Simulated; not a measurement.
# Inequivalent k-points of a 10×10×10 mesh in tetragonal Al₂Cu

Al₂Cu, the tetragonal θ phase of aluminium–copper alloys, is a metal, and its Fermi surface calls for a fairly dense mesh of k-points. The cost of a ground-state run is close to proportional to the number of points at which the bands must actually be computed. How many points of a Γ-centred 10×10×10 mesh remain once symmetry has been used? The first attempt below contains an error, which is found and corrected further on.

## Which points share their energies

For every operation $R$ of the crystal's point group $P$, the band energies obey

$$E_n(R\mathbf k)=E_n(\mathbf k).$$

The screw axes and glide planes of I4/mcm count here like plain rotations and mirrors, because a fractional translation doesn't act on $\mathbf k$. In a non-magnetic crystal, time reversal gives in addition

$$E_n(-\mathbf k)=E_n(\mathbf k).$$

The group $G$ that acts on the mesh is therefore the point group with inversion added. Al₂Cu already has an inversion centre, so time reversal adds nothing and $G$ is no larger than $P$. Points that differ by a reciprocal-lattice vector are the same point, written $\equiv$ below.

| quantity | symbol | value | unit | origin |
| --- | --- | --- | --- | --- |
| divisions along reciprocal vector 1 | $n_1$ | 10 | – | setting of the run |
| divisions along reciprocal vector 2 | $n_2$ | 10 | – | setting of the run |
| divisions along reciprocal vector 3 | $n_3$ | 10 | – | setting of the run |
| order of the point group | $∣P∣$ | 16 | – | from the space group |
| order of the group acting on k (point group with k → −k added) | $∣G∣$ | 16 | – | from the space group |
| mesh points with k ≡ −k | $F(I)$ | 8 | – | 2 for each even division and 1 for each odd one, multiplied |

The full mesh has

$$N=n_1n_2n_3=10\times10\times10=1000$$

points. The operations of $G$ carry a k-point into $|G|=16$ images of equal energy, and one of them is enough. The number of irreducible points is then

$$N_{irr}=\frac{N}{|G|}=\frac{1000}{16}=62.5.$$

## Half a point

A number of points must be whole, and this one isn't. Rounding doesn't help: each point kept would carry a weight of 16 mesh points, and no whole number of such weights adds up to 1000.

The fault lies in giving every point 16 images. Γ is carried into itself by all operations and has only one. A point on a mirror plane or a rotation axis also has fewer than 16, as does a point on a zone face that an operation shifts by exactly a reciprocal-lattice vector. Such short sets use up fewer mesh points each, so there must be more sets. The quotient 62.5 is a lower bound, not the answer.

## Counting fixed points

Let $F(R)$ be the number of mesh points with $R\mathbf k\equiv\mathbf k$. In a set of $\ell$ equivalent points, each point is left in place by $|G|/\ell$ operations, so the whole set contributes $|G|$ to the sum of all $F(R)$, whatever its length. This is Burnside's lemma:

$$N_{irr}=\frac{1}{|G|}\sum_R F(R).$$

The 6-atom cell is the primitive cell of a body-centred tetragonal lattice, with

$$\mathbf a_1=\tfrac12(-a,a,c),\quad \mathbf a_2=\tfrac12(a,-a,c),\quad \mathbf a_3=\tfrac12(a,a,-c).$$

A mesh point is labelled by integers $m_i$ modulo 10, with $\mathbf k\cdot\mathbf a_i=2\pi m_i/10$. It is fixed if replacing each $\mathbf a_i$ by $R\mathbf a_i$ leaves all three $m_i$ unchanged modulo 10. One example of each kind shows the counting:

- The mirror that exchanges $x$ and $y$ swaps $\mathbf a_1$ and $\mathbf a_2$. It requires $m_1=m_2$ and leaves $m_3$ free, which gives 100 points.
- The twofold rotation about $z$ also swaps $\mathbf a_1$ and $\mathbf a_2$, but sends $\mathbf a_3$ to $-(\mathbf a_1+\mathbf a_2+\mathbf a_3)$. It requires $m_1=m_2$ and $2m_3\equiv-2m_1$. Each $m_1$ allows two values of $m_3$, which gives 20 points: ten on the axis through Γ and ten on a parallel line at the zone boundary.
- The fourfold rotation keeps only the axis through Γ, $(m,m,-m)$, with 10 points.
- Inversion requires each $m_i$ to be 0 or 5, which gives 8 points.
- The fourfold rotoinversion requires $m_1=m_2=m_3=m$ with $4m$ divisible by 10. Only $m=0$ and $m=5$ qualify.

operations of G on this mesh, gathered by kind and by the number of mesh points that each leaves in place (from the rotation matrices in the basis of the cell: F counts the solutions of (Rᵀ − 1)k = integer vector on the mesh):

| kind of operation | number of operations | fixed points F of each | product |
| --- | --- | --- | --- |
| identity | 1 | 1000 | 1000 |
| mirror | 5 | 100 | 500 |
| twofold rotation | 5 | 20 | 100 |
| fourfold rotation | 2 | 10 | 20 |
| inversion | 1 | 8 | 8 |
| fourfold rotoinversion | 2 | 2 | 4 |

The last column adds up to

$$\sum_R F(R)=1000+500+100+20+8+4=1632,$$

and the corrected number of irreducible points is

$$N_{irr}=\frac{1632}{16}=102.$$

This is a whole number, and the lengths of the 102 sets add up to $N$ by construction.

## What symmetry saves

The saving against the full mesh is

$$\frac{N}{N_{irr}}=\frac{1000}{102}=9.80,$$

which is a share

$$\eta=\frac{9.80}{16}=0.61$$

of the ideal factor $|G|$. Most of the loss comes from the mirrors. With $n$ divisions each way, each of the five fixes $n^2$ of the $n^3$ points, so together they raise the count above $N/|G|$ by a fraction $5/n$, here one half. More than 50 divisions would be needed to bring that fraction below a tenth.

If a distortion removed every operation except the identity and inversion, or if time reversal alone were left, the count would be

$$N_{TR}=\frac{N+F(I)}{2}=\frac{1000+8}{2}=504.$$

A displaced atom or a shear can thus make a run up to about five times as costly. The full $N$ is needed only when nothing relates $\mathbf k$ to $-\mathbf k$ any longer, as can happen with magnetic order in a crystal without an inversion centre.

## Against the program's own reduction

| quantity | estimate | reference | unit | estimate less reference |
| --- | --- | --- | --- | --- |
| irreducible k-points, against the number that the program reduced the mesh to | 102 | 102 (a) | – | 0 |
| rough estimate, against the same number | 62.5 | 102 (a) | – | −39.5 (−39 %) |

(a) Full calculation: unnamed code, DFT, PBEsol, plane-wave PAW, default files, scalar-relativistic.

The reference is the number of points to which the electronic-structure program reduced the same mesh. It is a count, so the density functional has no bearing on it. The exact agreement shows that the program reduced the mesh with the full group $G$; a smaller group would have left more points. The count alone can't tell whether k and −k were joined by the crystal's inversion centre or by time reversal, but the run lists all 16 operations of the point group. The starting structure came from the Crystallography Open Database.

The rough division falls short by 39.5 points, or 39 %. For planning a run on this mesh, it would underestimate the cost by that share.

## The next calculation

For this mesh the count is exact and can't be improved. To sample the Fermi surface better, a denser mesh is needed. The same run already used one of 16×16×16 points for its density of states; the next step would be to repeat the self-consistent calculation on that mesh too. This would raise $N_{irr}$ and the cost, and it would also raise $\eta$, since a smaller share of the points would lie on mirror planes. Whether the total energy would go up or down can't be told from symmetry.

Run time: 11 s on 4 threads of Intel Xeon Platinum 8488C (Sapphire Rapids), shared host (SCF, bands and DOS, PBEsol, Al2Cu, 6 atoms, k-mesh 10×10×10, cutoff 420 eV, dense mesh 16×16×16).
